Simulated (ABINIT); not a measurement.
**BN (P6_3/mmc): G0W0 in ABINIT against the k mesh**

Wanted: the cheapest k mesh that holds the gap of BN (P6_3/mmc).

Calculated with ABINIT 10.8.3; PBE and many-body steps on it, plane waves.

The database entry behind the starting cell differs from later determinations by our own check (about 0.3 % short, minor phase), so it need not match the best structure at ambient conditions.

### 1. The structure

Symmetry: P6_3/mmc, No. 194, hexagonal system. The conventional cell has a = 2.498 Å, b = 2.498 Å, c = 6.636 Å, α = 90.00°, β = 90.00°, γ = 120.00°. B has 3 N at 1.44 Å nearest. N has 3 B at 1.44 Å nearest. Farther neighbours and most contacts between anions are not listed.

The cell and positions come from the Crystallography Open Database and are kept as given unless a step says otherwise.

### 2. Empty states on the mesh, 3×3×2 mesh, 74 bands

This step: ABINIT 10.8.3; DFT, PBE, plane waves, norm-conserving pseudopotentials.

The sums over transitions need many empty states on a uniform mesh; this step solves for them.

The input, run.abi:

```
acell 3*1.0 Angstrom
rprim 
  2.498240000029 -0.000000000007 0.000000000000
  -1.249120000009 2.163539304779 0.000000000000
  0.000000000000 0.000000000000 6.635700000000
ntypat 2
znucl 5 7
natom 4
typat 1 1 2 2
xred 
  0.333333333333 0.666666666667 0.250000000000
  0.666666666667 0.333333333333 0.750000000000
  0.333333333333 0.666666666667 0.750000000000
  0.666666666667 0.333333333333 0.250000000000
pp_dirpath "pseudos"
pseudos "B.upf, N.upf"
ecut 36
ngkpt 3 3 2
nshiftk 1
shiftk 0 0 0
kptopt 1
chksymbreak 0
irdden 1
istwfk *1
nband 74
prtvol 0
optdriver 6
gwr_task "HDIAGO"
paral_kgb 0
occopt 1
indata_prefix "in"
outdata_prefix "out"
tmpdata_prefix "tmp"
```

On the command line:

```bash
$ OMP_NUM_THREADS=1 mpirun -n 4 abinit run.abi > log
```

Numbers of over 12 decimals in the logs are rounded to 6 here.

The log of the run:

```text
.Version 10.8.3 of ABINIT. v10.8.2 released Aug 2026.

 Symmetries : space group P6_3/m m c (#194); Bravais hP (primitive hexag.)
[... echo of the input left out ...]
== DATASET  1 ==================================================================
-   mpi_nproc: 4, omp_nthreads: 1 (-1 if OMP is not activated)

--- !DatasetInfo
iteration_state: {dtset: 1, }
dimensions: {natom: 4, nkpt: 6, mband: 74, nsppol: 1, nspinor: 1, nspden: 1, mpw: 2505, }
cutoff_energies: {ecut:  36.0, pawecutdg:  -1.0, }
[...]
Direct band gap semiconductor
 Fundamental gap:     4.686 (eV)
   VBM:     2.846 (eV) at k: [ 3.3333E-01,  3.3333E-01,  5.0000E-01]
   CBM:     7.533 (eV) at k: [ 3.3333E-01,  3.3333E-01,  5.0000E-01]
 Direct gap:         4.686 (eV) at k: [ 3.3333E-01,  3.3333E-01,  5.0000E-01]

== END DATASET(S) ==============================================================
================================================================================

 -outvars: echo values of variables after computation  --------
           etotal      0.0000000000E+00
            nband          74
             nkpt           6
          spgroup         194
 [... the other variables as echoed above ...]

 Calculation completed.
```

Wall time 21 s (4 MPI ranks of Arm Neoverse V2, shared host); peak memory 1.6 GiB; 84 s of CPU time.

This step gave:

* gap: 4.686 eV
* k of the valence top: 0.3333, 0.3333, 0.5
* k of the conduction bottom: 0.3333, 0.3333, 0.5
* least direct gap: 4.686 eV
* k points computed: 6
* lowest point of the top converged band, above the valence top: 70.0768 eV

On this mesh the gap is 4.686 eV.

The density comes from a self-consistent run that is not shown.

### 3. Empty states on the mesh, 3×3×1 mesh, 26 bands

run.abi, as its differences from that of step 2:

```diff
@@ -17,3 +17,3 @@
 ecut 36
-ngkpt 3 3 2
+ngkpt 3 3 1
 nshiftk 1
@@ -22,10 +22,10 @@
 chksymbreak 0
+iscf -2
 irdden 1
 istwfk *1
-nband 74
+nband 26
+nbdbuf 4
+tolwfr 1e-09
+nstep 60
 prtvol 0
-optdriver 6
-gwr_task "HDIAGO"
-paral_kgb 0
-occopt 1
 indata_prefix "in"
```

The log of the run:

```text
.Version 10.8.3 of ABINIT. v10.8.2 released Aug 2026.

 Symmetries : space group P6_3/m m c (#194); Bravais hP (primitive hexag.)
[... echo of the input left out ...]
== DATASET  1 ==================================================================
-   mpi_nproc: 4, omp_nthreads: 1 (-1 if OMP is not activated)
-    --> not optimal distribution: autoparal keyword recommended in input file <--

--- !DatasetInfo
iteration_state: {dtset: 1, }
dimensions: {natom: 4, nkpt: 3, mband: 26, nsppol: 1, nspinor: 1, nspden: 1, mpw: 2505, }
cutoff_energies: {ecut:  36.0, pawecutdg:  -1.0, }
[...]
0.29934    0.48429    0.53462    0.53462    0.53915    0.53915    0.55934    0.58554
   0.65534    0.71796    0.92530    1.03603    1.06734    1.15432    1.15432    1.17149
   1.25715    1.25717
 prteigrs : prtvol=0 or 1, do not print more k-points.

== END DATASET(S) ==============================================================
================================================================================

 -outvars: echo values of variables after computation  --------
            nband          26
             nkpt           3
          spgroup         194
 [... the other variables as echoed above ...]

 Calculation completed.
```

Wall time 2.5 s (4 MPI ranks); peak memory 0.07 GiB.

Numbers from this step:

```
gap                                                           : 4.980 eV
k of the valence top                                          : 0.3333, 0.3333, 0
k of the conduction bottom                                    : 0.3333, 0.3333, 0
least direct gap                                              : 4.980 eV
k points computed                                             : 3
lowest point of the top converged band, above the valence top : 21.57 eV
```

On this mesh the gap is 4.980 eV.

### 4. Empty states on the mesh, 6×6×2 mesh, 26 bands

run.abi, as its differences from that of step 3:

```diff
@@ -17,3 +17,3 @@
 ecut 36
-ngkpt 3 3 1
+ngkpt 6 6 2
 nshiftk 1
```

The log of the run:

```text
.Version 10.8.3 of ABINIT. v10.8.2 released Aug 2026.

 Symmetries : space group P6_3/m m c (#194); Bravais hP (primitive hexag.)
[... echo of the input left out ...]
== DATASET  1 ==================================================================
-   mpi_nproc: 4, omp_nthreads: 1 (-1 if OMP is not activated)

--- !DatasetInfo
iteration_state: {dtset: 1, }
dimensions: {natom: 4, nkpt: 14, mband: 26, nsppol: 1, nspinor: 1, nspden: 1, mpw: 2522, }
cutoff_energies: {ecut:  36.0, pawecutdg:  -1.0, }
[...]
0.29934    0.48429    0.53462    0.53462    0.53915    0.53915    0.55934    0.58554
   0.65534    0.71796    0.92530    1.03603    1.06734    1.15432    1.15432    1.17149
   1.25715    1.25717
 prteigrs : prtvol=0 or 1, do not print more k-points.

== END DATASET(S) ==============================================================
================================================================================

 -outvars: echo values of variables after computation  --------
            nband          26
             nkpt          14
          spgroup         194
 [... the other variables as echoed above ...]

 Calculation completed.
```

It took 5 s on 4 MPI ranks; peak memory 0.26 GiB; 19 s of CPU time.

Numbers from this step:

| Property | Result |
| --- | --- |
| gap | 4.321 eV |
| k of the valence top | 0.3333, 0.3333, 0.5 |
| k of the conduction bottom | 0.5, 0, 0 |
| least direct gap | 4.687 eV |
| k points computed | 14 |
| lowest point of the top converged band, above the valence top | 21.49 eV |

On this mesh the gap is 4.321 eV.

### 5. Screening, 3×3×1 mesh, 22 bands, screening to 106.1 eV

The RPA dielectric matrix is built and inverted for each q.

This step: RPA screening on PBE, plane waves, norm-conserving pseudopotentials.

run.abi, as its differences from that of step 4:

```diff
@@ -17,3 +17,3 @@
 ecut 36
-ngkpt 6 6 2
+ngkpt 3 3 1
 nshiftk 1
@@ -22,10 +22,11 @@
 chksymbreak 0
-iscf -2
-irdden 1
 istwfk *1
-nband 26
-nbdbuf 4
-tolwfr 1e-09
-nstep 60
-prtvol 0
+occopt 1
+irdwfk 1
+optdriver 3
+nband 22
+ecuteps 3.9
+inclvkb 2
+awtr 1
+symchi 1
 indata_prefix "in"
```

The log of the run:

```text
.Version 10.8.3 of ABINIT. v10.8.2 released Aug 2026.

 Symmetries : space group P6_3/m m c (#194); Bravais hP (primitive hexag.)
[... echo of the input left out ...]
== DATASET  1 ==================================================================
-   mpi_nproc: 4, omp_nthreads: 1 (-1 if OMP is not activated)

--- !DatasetInfo
iteration_state: {dtset: 1, }
dimensions: {natom: 4, nkpt: 3, mband: 22, nsppol: 1, nspinor: 1, nspden: 1, mpw: 2505, }
cutoff_energies: {ecut:  36.0, pawecutdg:  -1.0, }
electrons: {nelect:   1.60000000E+01, charge:   0.00000000E+00, occopt:   1.00000000E+00, tsmear:   1.00000000E-02, }

 SCREENING: Calculation of the susceptibility and dielectric matrices

 Based on a program developped by R.W. Godby, V. Olevano, G. Onida, and L. Reining.
 Incorporated in ABINIT by V. Olevano, G.-M. Rignanese, and M. Torrent.
.Using double precision arithmetic ; gwpc =  8

[... cell and pseudopotentials left out ...]
--------------------------------------------------------------------------------

 ==== K-mesh for the wavefunctions ====
 Number of points in the irreducible wedge :     3
[... list of points left out ...]
 Together with 24 symmetry operations and time-reversal symmetry
 yields     9 points in the full Brillouin Zone.

 ==== Q-mesh for the screening function ====
 Number of points in the irreducible wedge :     3
[... list of points left out ...]
 Together with 24 symmetry operations and time-reversal symmetry
 yields     9 points in the full Brillouin Zone.

 setmesh: FFT mesh size selected  =    18x   18x   48
          total number of points  =        15552

 vcoul_init : cutoff-mode = AUXILIARY_FUNCTION
 q-points for optical limit:   1
     1)      0.000010    0.000020    0.000030

- screening: taking advantage of time-reversal symmetry
- Maximum band index for partially occupied states nbvw = 8
- Remaining bands to be divided among processors   nbcw = 14
- Number of bands treated by each node ~3

 Number of electrons calculated from density =   16.0000; Expected =   16.0000
 average of density, n =  0.066106
 r_s =    1.5342
 omega_plasma =   24.8013 [eV]

 calculating chi0 at frequencies [eV] :
  1    0.000000E+00    0.000000E+00
  2    0.000000E+00    2.480130E+01

--------------------------------------------------------------------------------
  q-point number  1        q = ( 0.000000, 0.000000, 0.000000) [r.l.u.]
--------------------------------------------------------------------------------
[... chi0 elements left out ...]
 For q-point:  0.000010 0.000020 0.000030
  dielectric constant =   4.5609
  dielectric constant without local fields =   4.8254

  Average fulfillment of the sum rule on Im[epsilon] for q-point    1 :     36.84  [%]
[... wings left out ...]
  q-point number  2        q = ( 0.333333, 0.000000, 0.000000) [r.l.u.]
--------------------------------------------------------------------------------
[... chi0 elements left out ...]
  Average fulfillment of the sum rule on Im[epsilon] for q-point    2 :     44.04  [%]

 [... 1 further q-points ...]
```

The job ended after 2 s (4 MPI ranks; peak memory 0.08 GiB).

This step gave:

```yaml
eps_infinity_with_local_fields_on_this_mesh_along_the_program_s_q_direction: 4.561
the_same_without_local_fields: 4.825
plasma_frequency: 24.80 eV
plane_waves_in_the_screening_matrix: 83
```

Local fields lower ε∞ by 5 %. On a Γ-centred mesh this coarse the value itself is usually too large, while a short band sum pulls it down.

### 6. 3×3×1

This step: G0W0 on PBE, plane waves, norm-conserving pseudopotentials.

run.abi, as its differences from that of step 5:

```diff
@@ -25,8 +25,17 @@
 irdwfk 1
-optdriver 3
+optdriver 4
 nband 22
+gwcalctyp 0
+ecutsigx 36
+symsigma 1
+nkptgw 2
+kptgw 
+  0.3333333333 0.3333333333 0.0000000000
+  0.0000000000 0.0000000000 0.0000000000
+bdgw 
+  7 10
+  7 10
 ecuteps 3.9
-inclvkb 2
-awtr 1
-symchi 1
+irdscr 1
+ppmodel 1
 indata_prefix "in"
```

The log of the run:

```text
.Version 10.8.3 of ABINIT. v10.8.2 released Aug 2026.

 Symmetries : space group P6_3/m m c (#194); Bravais hP (primitive hexag.)
[... echo of the input left out ...]
== DATASET  1 ==================================================================
-   mpi_nproc: 4, omp_nthreads: 1 (-1 if OMP is not activated)

--- !DatasetInfo
iteration_state: {dtset: 1, }
dimensions: {natom: 4, nkpt: 3, mband: 22, nsppol: 1, nspinor: 1, nspden: 1, mpw: 2505, }
cutoff_energies: {ecut:  36.0, pawecutdg:  -1.0, }
electrons: {nelect:   1.60000000E+01, charge:   0.00000000E+00, occopt:   1.00000000E+00, tsmear:   1.00000000E-02, }

 SIGMA: Calculation of the GW corrections

 Based on a program developped by R.W. Godby, V. Olevano, G. Onida, and L. Reining.
 Incorporated in ABINIT by V. Olevano, G.-M. Rignanese, and M. Torrent.
.Using double precision arithmetic ; gwpc =  8

[... cell and pseudopotentials left out ...]
--------------------------------------------------------------------------------

 ==== K-mesh for the wavefunctions ====
 Number of points in the irreducible wedge :     3
[... list of points left out ...]
 Together with 24 symmetry operations and time-reversal symmetry
 yields     9 points in the full Brillouin Zone.

 ==== Q-mesh for screening function ====
 Number of points in the irreducible wedge :     3
[... list of points left out ...]
 Together with 24 symmetry operations and time-reversal symmetry
 yields     9 points in the full Brillouin Zone.

 vcoul_init : cutoff-mode = AUXILIARY_FUNCTION
 q-points for optical limit:   1
     1)      0.000010    0.000020    0.000030
 setmesh: FFT mesh size selected  =    24x   24x   72
          total number of points  =        41472

 Number of electrons calculated from density =   16.0000; Expected =   16.0000
 average of density, n =  0.066106
 r_s =    1.5342
 omega_plasma =   24.8013 [eV]

 === KS Band Gaps ===
  >>>> For spin  1
   Minimum direct gap =   4.9799 [eV], located at k-point      :   0.3333  0.3333  0.0000
   Fundamental gap    =   4.9799 [eV], Top of valence bands at :   0.3333  0.3333  0.0000
                                       Bottom of conduction at :   0.3333  0.3333  0.0000
 SIGMA fundamental parameters:
 PLASMON POLE MODEL  1
 number of plane-waves for SigmaX                 2481
 number of plane-waves for SigmaC and W             83
 number of plane-waves for wavefunctions          2481
 number of bands                                    22
 number of independent spin polarizations            1
 number of spinorial components                      1
 number of k-points in IBZ                           3
 number of q-points in IBZ                           3
 number of symmetry operations                      24
 number of k-points in BZ                            9
 number of q-points in BZ                            9
 number of frequencies for dSigma/dE                 9
 frequency step for dSigma/dE [eV]                0.25
 number of omega for Sigma on real axis              0
 max omega for Sigma on real axis  [eV]           0.00
 zcut for avoiding poles [eV]                     0.10

 EPSILON^-1 parameters (SCR file):
 dimension of the eps^-1 matrix on file             83
 dimension of the eps^-1 matrix used                83
 number of plane-waves for wavefunctions          2481
 number of bands                                    22
 number of q-points in IBZ                           3
 number of frequencies                               2
 number of real frequencies                          1
 number of imag frequencies                          1

 matrix elements of self-energy operator (all in [eV])

 Perturbative Calculation

--- !SelfEnergy_ee
iteration_state: {dtset: 1, }
kpoint     : [   0.333,    0.333,    0.000, ]
spin       : 1
KS_gap     :    4.980
QP_gap     :    6.567
Delta_QP_KS:    1.587
data: !SigmaeeData |
     Band     E0 <VxcDFT>   SigX SigC(E0)      Z dSigC/dE  Sig(E)    E-E0       E
        7   2.767 -16.401 -20.106   3.799   0.805  -0.242 -16.325   0.077   2.843
        8   2.767 -16.401 -20.106   3.799   0.805  -0.242 -16.325   0.077   2.843
        9   7.747 -11.383  -5.676  -3.696   0.827  -0.209  -9.720   1.664   9.410
       10   7.747 -11.383  -5.676  -3.696   0.827  -0.209  -9.720   1.664   9.410

--- !SelfEnergy_ee
iteration_state: {dtset: 1, }
kpoint     : [   0.000,    0.000,    0.000, ]
spin       : 1
KS_gap     :    6.597
QP_gap     :    7.355
Delta_QP_KS:    0.758
data: !SigmaeeData |
     Band     E0 <VxcDFT>   SigX SigC(E0)      Z dSigC/dE  Sig(E)    E-E0       E
        7   1.549 -18.478 -23.144   4.587   0.810  -0.235 -18.542  -0.064   1.485
        8   1.549 -18.478 -23.144   4.587   0.810  -0.235 -18.542  -0.064   1.485
        9   8.146  -8.572  -4.138  -3.615   0.848  -0.179  -7.878   0.694   8.840
       10  13.178 -13.687  -7.172  -3.952   0.806  -0.241 -11.622   2.065  15.243

== END DATASET(S) ==============================================================
================================================================================

 -outvars: echo values of variables after computation  --------
           etotal      0.0000000000E+00
            nband          22
             nkpt           3
          spgroup         194
 [... the other variables as echoed above ...]

 Calculation completed.
```

Wall time 2 s (4 MPI ranks); peak memory 0.09 GiB; 7.7 s of CPU time.

This step gave:

```yaml
g0w0_gap_on_the_points_computed: 5.997 eV
starting_gap_on_the_mesh: 4.980 eV
k_of_the_valence_top: 0.3333, 0.3333, 0
k_of_the_conduction_bottom: 0, 0, 0
z_at_the_valence_top: 0.805
z_at_the_conduction_bottom: 0.848
least_direct_g0w0_gap_on_the_computed_points: 6.567 eV
```

### 7. Screening, 3×3×2 mesh, 22 bands, screening to 106.1 eV

This step: RPA screening on PBE, plane waves, norm-conserving pseudopotentials.

run.abi, as its differences from that of step 6:

```diff
@@ -17,3 +17,3 @@
 ecut 36
-ngkpt 3 3 1
+ngkpt 3 3 2
 nshiftk 1
@@ -25,17 +25,8 @@
 irdwfk 1
-optdriver 4
+optdriver 3
 nband 22
-gwcalctyp 0
-ecutsigx 36
-symsigma 1
-nkptgw 2
-kptgw 
-  0.3333333333 0.3333333333 0.0000000000
-  0.0000000000 0.0000000000 0.0000000000
-bdgw 
-  7 10
-  7 10
 ecuteps 3.9
-irdscr 1
-ppmodel 1
+inclvkb 2
+awtr 1
+symchi 1
 indata_prefix "in"
```

The log of the run:

```text
.Version 10.8.3 of ABINIT. v10.8.2 released Aug 2026.

 Symmetries : space group P6_3/m m c (#194); Bravais hP (primitive hexag.)
[... echo of the input left out ...]
== DATASET  1 ==================================================================
-   mpi_nproc: 4, omp_nthreads: 1 (-1 if OMP is not activated)

--- !DatasetInfo
iteration_state: {dtset: 1, }
dimensions: {natom: 4, nkpt: 6, mband: 22, nsppol: 1, nspinor: 1, nspden: 1, mpw: 2505, }
cutoff_energies: {ecut:  36.0, pawecutdg:  -1.0, }
electrons: {nelect:   1.60000000E+01, charge:   0.00000000E+00, occopt:   1.00000000E+00, tsmear:   1.00000000E-02, }

 SCREENING: Calculation of the susceptibility and dielectric matrices

 Based on a program developped by R.W. Godby, V. Olevano, G. Onida, and L. Reining.
 Incorporated in ABINIT by V. Olevano, G.-M. Rignanese, and M. Torrent.
.Using double precision arithmetic ; gwpc =  8

[... cell and pseudopotentials left out ...]
--------------------------------------------------------------------------------

 ==== K-mesh for the wavefunctions ====
 Number of points in the irreducible wedge :     6
[... list of points left out ...]
 Together with 24 symmetry operations and time-reversal symmetry
 yields    18 points in the full Brillouin Zone.

 ==== Q-mesh for the screening function ====
 Number of points in the irreducible wedge :     6
[... list of points left out ...]
 Together with 24 symmetry operations and time-reversal symmetry
 yields    18 points in the full Brillouin Zone.

 setmesh: FFT mesh size selected  =    18x   18x   48
          total number of points  =        15552

 vcoul_init : cutoff-mode = AUXILIARY_FUNCTION
 q-points for optical limit:   1
     1)      0.000010    0.000020    0.000030

- screening: taking advantage of time-reversal symmetry
- Maximum band index for partially occupied states nbvw = 8
- Remaining bands to be divided among processors   nbcw = 14
- Number of bands treated by each node ~3

 Number of electrons calculated from density =   16.0000; Expected =   16.0000
 average of density, n =  0.066106
 r_s =    1.5342
 omega_plasma =   24.8013 [eV]

 calculating chi0 at frequencies [eV] :
  1    0.000000E+00    0.000000E+00
  2    0.000000E+00    2.480130E+01

--------------------------------------------------------------------------------
  q-point number  1        q = ( 0.000000, 0.000000, 0.000000) [r.l.u.]
--------------------------------------------------------------------------------
[... chi0 elements left out ...]
 For q-point:  0.000010 0.000020 0.000030
  dielectric constant =   4.7532
  dielectric constant without local fields =   5.0264

  Average fulfillment of the sum rule on Im[epsilon] for q-point    1 :     37.44  [%]
[... wings left out ...]
  q-point number  2        q = ( 0.333333, 0.000000, 0.000000) [r.l.u.]
--------------------------------------------------------------------------------
[... chi0 elements left out ...]
  Average fulfillment of the sum rule on Im[epsilon] for q-point    2 :     44.62  [%]

 [... 4 further q-points ...]
```

The job ended after 2.3 s (4 MPI ranks; peak memory 0.09 GiB; 9 s of CPU time).

This step gave:

| Item | Value |
| --- | --- |
| ε∞ with local fields, on this mesh, along the program's q direction | 4.753 |
| the same without local fields | 5.026 |
| plasma frequency | 24.80 eV |
| plane waves in the screening matrix | 83 |

(Part 1 of 2 ends here.)

[Paths, hosts, dates, memory and timing lines, banners, echoed tables and standing remarks are left out of the program output.]

[Logs are printed without paths, hosts, clocks, repeated set-up lines and the standing remarks that a program may print on its own settings, such as how far it seeks lower states.]

[Runs of the session that timed out or met a known fault of the program may be left out.]

[Hosts, paths, dates, database ids (printed as entryN), source tags and the programs' standing remarks are cut or masked in the printed files.]

[G0W0 gaps are taken among the corrected bands and points alone; a level outside them can change the order at an edge.]

[Where the unnamed code stands beside ABINIT at settings called matched, ABINIT's density can come from a denser mesh and the files from another edition; pairs whose starting gaps differed by over 0.03 eV were left out, so agreement reads better than it is.]
